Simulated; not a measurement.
## Where Sb_S puts its levels in the gap of FeAsS (P2_1/c)

Charge states of Sb_S in FeAsS (P2_1/c), set against the band edges. Model: a cell of 24 host atoms with 1 S taken out and 1 Sb put in.

Calculated with an electronic-structure code; place-levels on LDA runs: charge-transition levels and formation energies with image-charge correction and potential alignment at the atomic sites; PAW set soft_1.

This is a report of a sequence of runs, with most program output left out.

## (1) Set-up

The cell holds 24 atoms: 8 Fe, 8 As, 7 S and 1 Sb. Its edges and angles: a = 7.907 Å, b = 6.275 Å, c = 7.890 Å, α = 66.7°, β = 72.5°, γ = 66.5°. It derives from FeAsS (space group P2_1/c). Nearest the centre at fractional (0.519, 0.804, 0.347): Sb24 at 0.00 Å, Fe6 at 2.14 Å, Fe8 at 2.15 Å, Fe1 at 2.16 Å, As11 at 2.37 Å, As9 at 2.98 Å, As14 at 3.01 Å, S20 at 3.10 Å.

Known beforehand: the electronic dielectric constant, principal values (21.95, 22.17, 24.24), and the static one, principal values (32.80, 34.47, 35.91), computed on the host (DFPT, PBEsol, on the LDA cell), and a cell off the functional's own equilibrium shifts the ionic part.

The cell's shortest repeat is 6.3 Å.

## (2) Charge states

Levels follow from differences of total energies between charge states, each relaxed by itself.

Each atom starts 0.03 Å or so off its site in a random direction. Forces are taken at one point at (¼, ¼, ¼). The cell holds 1 electron more than the neutral one, with a uniform background that keeps it neutral on the whole.

The sampling was tested on the host first: at the k-points planned (1x1x1 shifted 0.25 0.25 0.25) its energy lies -0.025 eV an atom from the dense-mesh value, a large miss, so this sampling is coarse for the host.

One state's input; the others differ in charge, spin, start and seed, and in occupations where the table says so.

The input, qm1.relax/input.yaml:

```yaml
crystal:
  lattice:
    - [-2.10569692, 5.54420288, 5.22958476]
    - [3.50863805, 0.0, 5.20205048]
    - [5.61433497, 5.54420288, -0.02753428]
  atoms:
    - { symbol: Fe, position: [0.2501495, 0.95264154, 0.2591486] }
    - { symbol: Fe, position: [0.7501495, 0.45264154, 0.7591486] }
    - { symbol: Fe, position: [0.2498505, 0.54735846, 0.2408514] }
    - { symbol: Fe, position: [0.7498505, 0.04735846, 0.7408514] }
    - { symbol: Fe, position: [0.2591486, 0.03806037, 0.7501495] }
    - { symbol: Fe, position: [0.7591486, 0.53806037, 0.2501495] }
    - { symbol: Fe, position: [0.2408514, 0.46193963, 0.7498505] }
    - { symbol: Fe, position: [0.7408514, 0.96193963, 0.2498505] }
    - { symbol: As, position: [0.17922866, 0.19283249, 0.45363353] }
    - { symbol: As, position: [0.67922866, 0.69283249, 0.95363353] }
    - { symbol: As, position: [0.45363353, 0.67430532, 0.67922866] }
    - { symbol: As, position: [0.95363353, 0.17430532, 0.17922866] }
    - { symbol: As, position: [0.04636647, 0.82569468, 0.82077134] }
    - { symbol: As, position: [0.54636647, 0.32569468, 0.32077134] }
    - { symbol: As, position: [0.32077134, 0.30716751, 0.04636647] }
    - { symbol: As, position: [0.82077134, 0.80716751, 0.54636647] }
    - { symbol: S, position: [0.4812877, 0.19573377, 0.65262121] }
    - { symbol: S, position: [0.9812877, 0.69573377, 0.15262121] }
    - { symbol: S, position: [0.15262121, 0.67035732, 0.4812877] }
    - { symbol: S, position: [0.65262121, 0.17035732, 0.9812877] }
    - { symbol: S, position: [0.34737879, 0.82964268, 0.0187123] }
    - { symbol: S, position: [0.84737879, 0.32964268, 0.5187123] }
    - { symbol: S, position: [0.0187123, 0.30426623, 0.84737879] }
    - { symbol: S, position: [0.5187123, 0.80426623, 0.34737879] }
  supercell: [1, 1, 1]
  defects: [{ substitution: { at: 23, symbol: Sb } }]
total_charge: -1
basis:
  ecutwfc: 420
  xc_grid: 2
hamiltonian:
  xc: lda
  pseudopotentials: { kind: paw, paw: { folder: soft_1 }, xc_functional: pbe }
kpoints:
  mp_grid: { grid: [1, 1, 1], shift: [0.25, 0.25, 0.25] }
scf:
  occupations: { method: fixed }
  max_iter: 60
output:
  forces: true
  charged_corrections:
    epsilon: [[21.97, 0.0, -0.06], [0.0, 24.24, 0.0], [-0.06, 0.0, 22.15]]
    static_epsilon: [[32.93, 0.0, -0.44], [0.0, 35.91, 0.0], [-0.44, 0.0, 34.34]]
relax:
  f_tol: 0.02
  max_steps: 80
  random_displacement: { amplitude: 0.03, seed: 2248 }
checkpoint:
  write: "../qm1.relax.run"
  compress: false
  write_wavefunctions: true
  write_every: 100000
```

Started as:

```bash
$ dft run input.yaml --threads 4 --pin off --max-ram 15073MiB --backend cpu --events-out ev --progress --plain --runs-dir out
```

The relaxed structure is kept and the sampling changed to a 2×2×2 shifted mesh.

The run of this state that the levels use, under LDA:

The input, qm1.point/input.yaml:

```yaml
crystal:
  checkpoint: "../qm1.relax.run"
  host: checkpoint
total_charge: -1
basis:
  ecutwfc: 420
  xc_grid: 2
hamiltonian:
  xc: lda
  pseudopotentials: { kind: paw, paw: { folder: soft_1 }, xc_functional: pbe }
kpoints:
  mp_grid: { grid: [2, 2, 2], shift: [0.5, 0.5, 0.5] }
scf:
  occupations: { method: fermi_dirac, width: 0.01 }
  max_iter: 60
output:
  forces: true
  eigenvalues: true
  charged_corrections:
    epsilon: [[21.97, 0.0, -0.06], [0.0, 24.24, 0.0], [-0.06, 0.0, 22.15]]
    static_epsilon: [[32.93, 0.0, -0.44], [0.0, 35.91, 0.0], [-0.44, 0.0, 34.34]]
    defect_position: [0.518712, 0.804266, 0.347379]
  eigenstates: { localisation: true }
  populations: true
  band_densities: [{ bands: [v1, v1] }, { bands: [c1, c1] }]
  write_density: true
  write_potential: true
  volumetric_format: npy
checkpoint:
  write: "../qm1.point.run"
  compress: false
  write_wavefunctions: false
  write_every: 100000
```

Relaxations under LDA at one point at (¼, ¼, ¼); times on 4 threads of Arm Neoverse N1, shared host:

```
charge  moment (μB)  occupations    outcome  steps  largest displacement against the far atoms (Å)     time
    −1            0        fixed  converged      6                                            0.22     39 s
     0            1        fixed  converged      6                                            0.23  1.8 min
    +1            0        fixed  converged      7                                            0.26     53 s
    −1            2        fixed  converged     14                                            0.28  3.8 min
    +1            2        fixed  converged     10                                            0.23    3 min
```

Single points under LDA at a 2×2×2 shifted mesh; times on 4 threads of Arm Neoverse N1, shared host:

```
charge  moment (μB)  occupations    outcome     time
    −1            0  fermi-dirac  converged     36 s
     0            1  fermi-dirac  converged  1.7 min
    +1            0  fermi-dirac  converged     33 s
    −1            2  fermi-dirac  converged     90 s
    +1            2  fermi-dirac  converged    100 s
```

Distances (Å) from Sb24 to the nearest atoms after relaxation with LDA:

```
charge  moment (μB)       1.       2.       3.       4.       5.       6.
    −1            0  Fe 2.31  Fe 2.32  Fe 2.38  As 2.46  As 2.90  As 3.05
    −1            2  Fe 2.31  Fe 2.35  Fe 2.42  As 2.47  As 2.95  As 3.04
     0            1  Fe 2.33  Fe 2.33  Fe 2.39  As 2.46  As 2.88  As 3.09
    +1            0  Fe 2.33  Fe 2.35  Fe 2.42  As 2.47  As 2.85  As 3.13
    +1            2  Fe 2.33  Fe 2.34  Fe 2.43  As 2.47  As 2.89  As 3.07
```

## (3) Placing the levels, LDA, a 2×2×2 shifted mesh

A charged cell interacts with its images and the background, and its potential has another zero than the host's. place-levels removes the first by a point-charge model, screened by the static dielectric constant since the ions have relaxed around the charge, and the second by comparing potentials at atoms far from the defect.

The host is a run of the defect-free crystal in the same cutoffs, grids and k-points, so that basis and sampling errors cancel in part in the differences. Its band edges come from a run of the primitive cell that searches the zone for them. Chemical potentials are energies per atom of S (S12 rings, Pnnm, not the stable S8 form) and Sb (A7 rhombohedral), run with the same functional and cutoff.

The input, levels.point.yaml:

```yaml
host:
  run: host.point.run
  levels_from: { run: edges.point.run }
states: [qm1.point.run, q0_M1.point.run, qp1.point.run, qm1_M2.point.run, qp1_M2.point.run]
geometry_from:
  qm1.point.run: qm1.relax.run
  q0_M1.point.run: q0_M1.relax.run
  qp1.point.run: qp1.relax.run
  qm1_M2.point.run: qm1_M2.relax.run
  qp1_M2.point.run: qp1_M2.relax.run
  host.point.run: host.relax.run
chemical_potentials:
  S:
    energy: -869.479423
    dataset: "<sha256 of the dataset>"
  Sb:
    energy: -6335.885018
    dataset: <sha256 of the dataset>
epsilon:
  - [21.97, 0.0, -0.06]
  - [0.0, 24.24, 0.0]
  - [-0.06, 0.0, 22.15]
static_epsilon:
  - [32.93, 0.0, -0.44]
  - [0.0, 35.91, 0.0]
  - [-0.44, 0.0, 34.34]
vertical:
  - { from: qm1.point.run, to: qm1.point_neutral.run }
  - { from: qp1.point.run, to: qp1.point_neutral.run }
  - { from: qm1_M2.point.run, to: qm1_M2.point_neutral.run }
  - { from: qp1_M2.point.run, to: qp1_M2.point_neutral.run }
```

Started as:

```bash
$ dft place-levels levels.point.yaml -- --threads 4 --pin off --max-ram 15073MiB
```

Run time: 0.66 s. Hardware: 4 threads of Arm Neoverse N1, shared host.

Under LDA the gap is 0.79 eV, (+1/0) -0.04 (outside the gap), (0/−1) 0.12 eV.

Levels between the charges placed, in eV above the valence top:

```
     gap (eV)  (+1/0)  (0/−1)
LDA      0.79   -0.04    0.12
```

Corrections by state:

```
charge  moment (μB)  image terms and alignment (eV)  band filling (eV)                                  ε used  over the lowest of its charge, as the program ranks them, band filling apart (eV)
    +1          2.0                           0.631                  -  principal values (32.80, 34.47, 35.91)                                                                              0.000
     0          1.0                           0.000                  -                                       -                                                                              0.000
    −1          0.0                          -0.587                  -  principal values (32.80, 34.47, 35.91)                                                                              0.000
    +1          0.0                           0.635                  -  principal values (32.80, 34.47, 35.91)                                                                              0.022
    −1          2.0                          -0.620                  -  principal values (32.80, 34.47, 35.91)                                                                              0.592
```

The charged structures listed were also run neutral, and place-levels reads from each pair, by the potential or the spins, how wide the charge is by which they differ; that can be the carrier of either run.

```
charge  rms radius (Å)  spread where it is widest against the cell (Å)  wide from (Å)  reading
    +1             4.4                                            3.06           1.24     wide
    −1             4.4                                            3.16           1.24     wide
```

The neutral runs of these pairs need not share the spin of the lowest neutral state, and very wide values only mean spread over the cell.

From the program's caveats on the states, each cut to its opening words:

- charge +1 (2 μB): it parts from the run at its places by a charge that spreads by about 3.1 Å along one vector (1.2 Å or more is wide), by its potential at epsilon [[21.97, 0, [...]
- charge +1 (2 μB): the host's ions (past the first shell or, of a walk that freed a part, those that it held) aren't shown at rest: they stand up to 0.161 Å off their sites, 1.45 [...]
- charge +1 (2 μB): 3 of its atoms bear a moment where their sites in the host bear none, a quarter or more of an element's: the host was run without spin, so run it with spin
- charge +1 (2 μB): its displacements don't fall off away from the defect: farther atoms stand 0.064 Å off the host's places
- charge +1 (2 μB), 0 (1 μB), −1 (2 μB): it set out from the moments of a save, which an earlier run chose
- charge +1 (2 μB): its moments are held at its close (magnetization.spin_locking), by a field of 0.058 eV a Bohr magneton, and its energy and levels are of the state that this [...]
- charge 0 (1 μB): its alignment with the host at atomic sites is doubtful: the mean over the far sites moves by -0.0729 eV from their farther parts to their nearer, more than [...]
- charge 0 (1 μB): its displacements don't fall off away from the defect: farther atoms stand 0.038 Å off the host's places
- charge 0 (1 μB): its moments are held at its close (magnetization.spin_locking), by a field of 0.056 eV a Bohr magneton, and its energy and levels are of the state that this [...]
- charge −1: how wide its charge is, is not read beside other atoms or cores, and a band state would take no correction
- charge −1: its alignment with the host at atomic sites is doubtful: the mean over the far sites moves by -0.1066 eV from their farther parts to their nearer, more than [...]
- charge −1: its displacements don't fall off away from the defect: farther atoms stand 0.029 Å off the host's places
- charge +1: it parts from the run at its places by a charge that spreads by about 2.2 Å along one vector (0.9 Å or more is wide), by its potential at epsilon [[21.97, 0, [...]
- charge +1: the host's ions (past the first shell or, of a walk that freed a part, those that it held) aren't shown at rest: they stand up to 0.102 Å off their sites, 1.12 [...]

Chemical potentials of the elements' reference phases, run alike. Formation energies (elemental references), with the Fermi level at the valence top and at the conduction bottom (gap 0.79 eV):

```
charge  at valence top (eV)  at conduction bottom (eV)  correction included (eV)
    +1                 2.89                       3.67                      0.63
     0                 2.85                       2.85                      0.00
    −1                 2.97                       2.18                     -0.59
```

(Fermi level (eV), lowest formation energy (eV)): (0.00, 2.85), (0.07, 2.85), (0.14, 2.82), (0.21, 2.75), (0.29, 2.68), (0.36, 2.61), (0.43, 2.54), (0.50, 2.47), (0.57, 2.40), (0.64, 2.32), (0.71, 2.25), (0.79, 2.18)

## (4) The same at the relaxations' own k-points

The relaxations' own energies give the levels at their sampling, for comparison.

The input, levels.relax_mesh.yaml:

```yaml
host:
  run: host.relax.run
  levels_from: { run: edges.relax.run }
states: [qm1.relax.run, q0_M1.relax.run, qp1.relax.run, qm1_M2.relax.run, qp1_M2.relax.run]
chemical_potentials:
  S:
    energy: -869.479423
    dataset: "<sha256 of the dataset>"
  Sb:
    energy: -6335.885018
    dataset: <sha256 of the dataset>
```

Started as:

```bash
$ dft place-levels levels.relax_mesh.yaml -- --threads 4 --pin off --max-ram 15073MiB
```

Elapsed: 0.24 s, on 4 threads.

Levels between neighbouring charges, in eV above the valence top:

```
                        gap (eV)  (+1/0)  (0/−1)
one point at (¼, ¼, ¼)      0.79   -0.05    0.07
  a 2×2×2 shifted mesh      0.79   -0.04    0.12
```

Going from one point at (¼, ¼, ¼) to a 2×2×2 shifted mesh moves the levels that carry no band-filling term by up to 0.05 eV and formation energies against the elements by up to 0.03 eV.

## (5) place-levels, LDA, cutoff 200

The energy is taken again at a 2×2×2 shifted mesh, on the same structure.

qm1.s0/input.yaml, as its differences from qm1.point/input.yaml of step 2:

```diff
@@ -5,3 +5,3 @@
 basis:
-  ecutwfc: 420
+  ecutwfc: 200
   xc_grid: 2
@@ -22,10 +22,4 @@
     defect_position: [0.518712, 0.804266, 0.347379]
-  eigenstates: { localisation: true }
-  populations: true
-  band_densities: [{ bands: [v1, v1] }, { bands: [c1, c1] }]
-  write_density: true
-  write_potential: true
-  volumetric_format: npy
 checkpoint:
-  write: "../qm1.point.run"
+  write: "../qm1.s0.run"
   compress: false
```

Run time: 11 s. Hardware: 4 threads; peak memory 0.72 GiB.

The input, levels.s0.yaml:

```yaml
host:
  run: host.s0.run
  levels_from: { run: edges.s0.run }
states: [qm1.s0.run, q0_M1.s0.run, qp1.s0.run, qm1_M2.s0.run, qp1_M2.s0.run]
geometry_from:
  qm1.s0.run: qm1.relax.run
  q0_M1.s0.run: q0_M1.relax.run
  qp1.s0.run: qp1.relax.run
  qm1_M2.s0.run: qm1_M2.relax.run
  qp1_M2.s0.run: qp1_M2.relax.run
  host.s0.run: host.relax.run
```

Started as:

```bash
$ dft place-levels levels.s0.yaml -- --threads 4 --pin off --max-ram 15073MiB
```

The job ended after 0.37 s (4 threads).

Under LDA the gap is 0.24 eV, (+1/0) 0.00 (with band filling), (0/−1) 0.01 eV.

## (6) Levels against the band edges, LDA, cutoff 300

qm1.s1/input.yaml, as its differences from qm1.s0/input.yaml of step 5:

```diff
@@ -5,3 +5,3 @@
 basis:
-  ecutwfc: 200
+  ecutwfc: 300
   xc_grid: 2
@@ -23,3 +23,3 @@
 checkpoint:
-  write: "../qm1.s0.run"
+  write: "../qm1.s1.run"
   compress: false
```

It took 18 s on 4 threads; peak memory 0.96 GiB; 67 s of CPU time.

The input, levels.s1.yaml:

```yaml
host:
  run: host.s1.run
  levels_from: { run: edges.s1.run }
states: [qm1.s1.run, q0_M1.s1.run, qp1.s1.run, qm1_M2.s1.run, qp1_M2.s1.run]
geometry_from:
  qm1.s1.run: qm1.relax.run
  q0_M1.s1.run: q0_M1.relax.run
  qp1.s1.run: qp1.relax.run
  qm1_M2.s1.run: qm1_M2.relax.run
  qp1_M2.s1.run: qp1_M2.relax.run
  host.s1.run: host.relax.run
```

Started as:

```bash
$ dft place-levels levels.s1.yaml -- --threads 4 --pin off --max-ram 15073MiB
```

The job ended after 0.38 s (4 threads).

Under LDA the gap is 0.78 eV, (+1/0) -0.04 (outside the gap), (0/−1) 0.12 eV; the stage before (LDA) gave a gap of 0.24 eV and levels within 0.11 eV of these.

## (7) Placing the levels, LDA, cutoff 520

qm1.s2/input.yaml, as its differences from qm1.s1/input.yaml of step 6:

```diff
@@ -5,3 +5,3 @@
 basis:
-  ecutwfc: 300
+  ecutwfc: 520
   xc_grid: 2
@@ -23,3 +23,3 @@
 checkpoint:
-  write: "../qm1.s1.run"
+  write: "../qm1.s2.run"
   compress: false
```

The job ended after 40 s (4 threads; peak memory 1.7 GiB; 2.5 min of CPU time).

The input, levels.s2.yaml:

```yaml
host:
  run: host.s2.run
  levels_from: { run: edges.s2.run }
states: [qm1.s2.run, q0_M1.s2.run, qp1.s2.run, qm1_M2.s2.run, qp1_M2.s2.run]
geometry_from:
  qm1.s2.run: qm1.relax.run
  q0_M1.s2.run: q0_M1.relax.run
  qp1.s2.run: qp1.relax.run
  qm1_M2.s2.run: qm1_M2.relax.run
  qp1_M2.s2.run: qp1_M2.relax.run
  host.s2.run: host.relax.run
```

Started as:

```bash
$ dft place-levels levels.s2.yaml -- --threads 4 --pin off --max-ram 15073MiB
```

Run time: 0.37 s. Hardware: 4 threads.

Under LDA the gap is 0.79 eV, (+1/0) -0.04 (outside the gap), (0/−1) 0.12 eV; the stage before (LDA) gave a gap of 0.78 eV and levels within 0.00 eV of these.

(Continued in part 2 of 2.)

[Logs are printed without paths, hosts, clocks, repeated set-up lines and the standing remarks that a program may print on its own settings, such as how far it seeks lower states.]

[Hosts, paths, dates, database ids (printed as entryN), source tags and the programs' standing remarks are cut or masked in the printed files.]

[Where a table of states has a column of steps, it counts the stored structures, which are thinned; the runs took as many ionic steps or more.]

[A defect's name tells the site on which it was built; relaxed atoms can leave that site.]

[For some hosts the program warned that the k-mesh of the response run may be too coarse for force constants and the static dielectric constant; such warnings are not shown here.]
